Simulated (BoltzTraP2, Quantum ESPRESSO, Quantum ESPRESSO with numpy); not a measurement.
# Carriers in GaAs, part 2 of 3

Aim: where do the bands of GaAs have their extrema, how heavy are electrons and holes, and what Seebeck coefficient follows?

Quantum ESPRESSO 7.5; DFT PBEsol, scalar-relativistic, plane waves, PseudoDojo norm-conserving pseudopotentials.

So far. Step 3 (Ground state): At this level the gap is 0.44 eV on the k-mesh of the self-consistent run, which can miss the band edges. Step 7 (Effective masses): The refined gap is 0.442 eV, within a few meV of the value on the ground-state mesh. The valence top is threefold here, which spin–orbit coupling would split.

## (8) Boltzmann transport at constant relaxation time

The bands are interpolated by star functions and summed on a fine mesh. With rigid bands and one relaxation time τ, the Seebeck coefficient is free of τ and the conductivities scale with it.

This step: DFT PBEsol, scalar-relativistic, plane waves, PseudoDojo norm-conserving pseudopotentials (Quantum ESPRESSO with numpy post-processing).

This step gave:

```yaml
hole_density_of_states_mass_at_300_k: 1.13 m_e, all valleys
electron_density_of_states_mass_at_300_k: 0.0415 m_e, all valleys; rough where light
gap_used: 0.4423 eV
```

Rigid bands, constant relaxation time; rows that the mesh does not resolve are left out; x, y and z agree. Transport, by row:

```
T (K)  doping (cm^-3, + holes)  mu - E_VBM (eV)  S x (uV/K)  sigma/tau x (1/(Ω m s))  kappa_e/tau x (W/(m K s))  S² sigma/tau x (W/(m K² s))  R_H, B along z (cm³/C)  Lorenz number (1e-8 V²/K²)  conductivity mass (m_e)  minority/majority carriers  mean S with tau ~ 1/DOS (uV/K)
  300                 -1.00e21            1.353       -29.5                  1.34e20                    1.00e15                      1.17e11                 -0.0051                        2.49                     0.21                    5.50e-25                              18
  300                 -3.00e20            1.134       -42.9                  5.13e19                    3.65e14                      9.43e10                 -0.0178                        2.37                    0.165                    8.90e-21                           -17.1
  300                 -1.00e20            1.014       -68.9                  2.07e19                    1.54e14                      9.82e10                 -0.0581                        2.48                    0.136                    2.80e-18                            28.2
  300                 -3.00e19           0.9203       -60.2                  8.39e18                    8.10e13                      3.04e10                  -0.211                        3.22                    0.101                    3.50e-16                            62.1
  300                  1.00e17           0.1476       735.9                  7.60e15                    4.43e10                       4.11e9                      78                        1.94                    0.371                     2.40e-5                           642.6
  300                  1.00e18           0.0878       538.1                  7.60e16                    4.26e11                      2.20e10                     7.8                        1.87                    0.371                     2.40e-7                           474.6
  300                  3.00e18           0.0589       443.8                  2.29e17                    1.28e12                      4.51e10                    2.59                        1.86                     0.37                     2.60e-8                           381.6
  300                  1.00e19           0.0259       341.4                  7.70e17                    4.27e12                      8.97e10                   0.764                        1.85                    0.366                     2.10e-9                           282.4
  300                  3.00e19          -0.0074       249.9                  2.36e18                    1.29e13                      1.47e11                   0.244                        1.82                    0.359                    2.00e-10                           199.9
  300                  1.00e20          -0.0543       152.9                  8.15e18                    4.49e13                      1.91e11                  0.0672                        1.83                    0.346                    9.60e-12                           123.6
  300                  3.00e20          -0.1257        76.4                  2.42e19                    1.55e14                      1.41e11                  0.0203                        2.13                     0.35                    2.00e-13                            53.5
  300                  1.00e21          -0.2804        36.7                  7.12e19                    5.09e14                      9.59e10                 0.00568                        2.38                    0.396                    1.50e-16                            19.5
  600                 -1.00e21            1.336       -57.3                  1.31e20                    1.97e15                      4.31e11                -0.00516                         2.5                    0.215                    5.70e-13                            12.3
  600                 -3.00e20            1.121       -83.1                  5.00e19                    7.05e14                      3.45e11                  -0.018                        2.35                    0.169                    1.20e-10                            -4.3
  600                 -1.00e20           0.9891      -117.9                  2.00e19                    3.19e14                      2.79e11                 -0.0596                        2.65                    0.141                     4.70e-9                            72.5
  600                 -3.00e19           0.8707      -111.4                  8.10e18                    1.76e14                      1.00e11                  -0.219                        3.61                    0.104                     1.50e-7                              41
  600                 -1.00e19            0.734       -84.8                  3.85e18                    7.06e13                      2.77e10                  -0.651                        3.06                   0.0732                     6.50e-6                           -21.7
  600                 -1.00e18           0.4874      -190.5                  5.45e17                    7.19e12                      1.98e10                    -6.3                         2.2                   0.0521                      0.0076                          -156.3
  600                  1.00e17           0.3273      -111.8                  5.28e16                    8.87e12                       6.61e8                   -48.6                          28                        -                        0.41                          -366.2
  600                  1.00e18           0.2348       521.9                  8.64e16                    6.07e12                      2.35e10                    2.26                        11.7                     0.33                       0.012                          -396.6
  600                  3.00e18           0.1782       509.4                  2.39e17                    4.31e12                      6.19e10                    2.02                        3.01                    0.355                      0.0013                           -35.2
  600                  1.00e19           0.1148       416.2                  7.88e17                    8.63e12                      1.37e11                   0.654                        1.83                    0.358                     1.20e-4                           293.7
  600                  3.00e19           0.0546       323.2                  2.37e18                    2.46e13                      2.47e11                   0.217                        1.74                    0.357                     1.20e-5                           271.9
  600                  1.00e20          -0.0194       222.3                  7.89e18                    8.45e13                      3.90e11                  0.0635                        1.79                    0.357                     8.80e-7                           183.2
  600                  3.00e20          -0.1089       137.5                  2.32e19                    2.73e14                      4.38e11                  0.0202                        1.97                    0.365                     5.20e-8                           101.9
  600                  1.00e21          -0.2722        72.2                  7.04e19                    9.50e14                      3.67e11                 0.00552                        2.25                      0.4                    6.60e-10                            41.9
  900                 -3.00e20            1.096      -121.8                  4.78e19                    1.05e15                      7.10e11                 -0.0185                        2.44                    0.177                     4.50e-7                            26.2
  900                 -1.00e20           0.9487      -159.4                  1.91e19                    4.94e14                      4.84e11                 -0.0619                        2.88                    0.148                     8.90e-6                            56.9
  900                 -3.00e19           0.8084      -165.9                  7.50e18                    2.60e14                      2.06e11                  -0.232                        3.85                    0.113                     1.80e-4                             5.9
  900                 -1.00e19           0.6747      -160.9                  3.36e18                    1.18e14                      8.70e10                  -0.704                         3.9                   0.0841                       0.003                           -56.9
  900                 -1.00e18           0.4617      -194.8                  6.92e17                    4.74e13                      2.62e10                   -4.13                        7.61                        -                        0.32                          -181.8
  900                 -1.00e17           0.4187      -154.7                  4.85e17                    5.73e13                      1.16e10                   -5.44                        13.1                        -                        0.89                          -216.2
  900                  1.00e17           0.4093      -136.8                  4.52e17                    6.04e13                       8.45e9                   -5.64                        14.8                        -                        0.89                          -224.1
  900                  1.00e18           0.3706       -17.2                  3.64e17                    7.25e13                       1.08e8                   -5.46                        22.1                        -                        0.35                          -256.8
  900                  3.00e18           0.3117       250.6                  3.72e17                    7.27e13                      2.34e10                   -1.98                        21.7                        -                        0.08                          -301.2
  900                  1.00e19           0.2232       417.5                  8.11e17                    4.39e13                      1.41e11                   0.354                        6.02                     0.35                      0.0085                          -264.4
  900                  3.00e19           0.1359         366                  2.30e18                    4.72e13                      3.08e11                   0.195                        2.28                    0.367                     9.40e-4                            51.8
  900                  1.00e20            0.033       269.5                  7.59e18                    1.26e14                      5.51e11                  0.0605                        1.85                    0.371                     7.50e-5                           193.6
  900                  3.00e20          -0.0789       182.3                  2.23e19                    3.84e14                      7.41e11                  0.0196                        1.91                    0.379                     5.90e-6                           136.5
  900                  1.00e21          -0.2577         104                  6.92e19                    1.33e15                      7.49e11                 0.00538                        2.13                    0.407                     1.80e-7                            64.9
```

Mean of the diagonal. Table of Seebeck coefficient by p-type doping:

```
p-type doping (cm^-3)  300 K (μV/K)  600 K (μV/K)  900 K (μV/K)
               1.0e17           736          -112          -137
               1.0e18           538           522         -17.2
               3.0e18           444           509           251
               1.0e19           341           416           418
               3.0e19           250           323           366
               1.0e20           153           222           270
               3.0e20          76.4           138           182
               1.0e21          36.7          72.2           104
```

Density of states against energy, zero at the valence-band maximum; read off at these points:

```
energy (eV)  density of states (states/eV/cell)
      -1.50                                1.31
      -1.42                                1.34
      -1.40                                1.22
      -1.30                                1.29
      -1.20                                1.24
      -1.16                                1.33
      -1.10                               0.963
      -1.00                               0.775
      -0.90                               0.714
      -0.80                                0.61
      -0.70                               0.546
      -0.60                               0.491
      -0.50                               0.364
      -0.40                               0.328
      -0.30                               0.264
      -0.20                               0.213
      -0.10                               0.142
       0.00                               0.012
       0.10                                   0
       0.20                                   0
       0.30                                   0
       0.40                                   0
       0.50                               0.001
       0.60                                   0
       0.70                             0.00100
       0.80                               0.004
       0.90                               0.008
       1.00                               0.059
       1.10                               0.107
       1.20                              0.0940
       1.30                               0.175
       1.40                                0.32
       1.50                               0.449
       1.60                               0.595
       1.70                               0.752
       1.80                                0.85
       1.90                               0.928
```

The hot, lightly doped rows show conduction by both carriers. Its onset is set by the gap, which a semilocal level does not get right.

Settings: bands on 20×20×20 points, 1607 star functions (5 a point), sums on 120×120×120; no shift of the gap.

The thermal density-of-states mass of electrons, 0.042 mₑ, differs from 0.026 mₑ from the curvature and the valley count: the sum on the mesh is rough for so light a band.

## (9) BoltzTraP2

BoltzTraP2 reads the same dense bands, as an independent check.

This step: DFT PBEsol, scalar-relativistic, plane waves, PseudoDojo norm-conserving pseudopotentials; rigid bands, constant relaxation time (BoltzTraP2 26.3.1).

Launch:

```
btp2 -vv -n 8 interpolate -m 10 -e -0.2 -E 0.2 x.save
btp2 -vv -n 8 integrate interpolation.bt2 300:801:250
```

Elapsed: 7.9 s, on 8 threads of Intel Xeon 6975P-C (Granite Rapids), shared host; peak memory 0.89 GiB; 12 s of CPU time.

[end of part 2 of 3]

[Launcher and loader lines and one remark on files are left out of these logs.]

[Logs are printed without paths, hosts, clocks, repeated set-up lines and the standing remarks that a program may print on its own settings, such as how far it seeks lower states.]

[Hosts, paths, dates, database ids (printed as entryN), source tags and the programs' standing remarks are cut or masked in the printed files.]
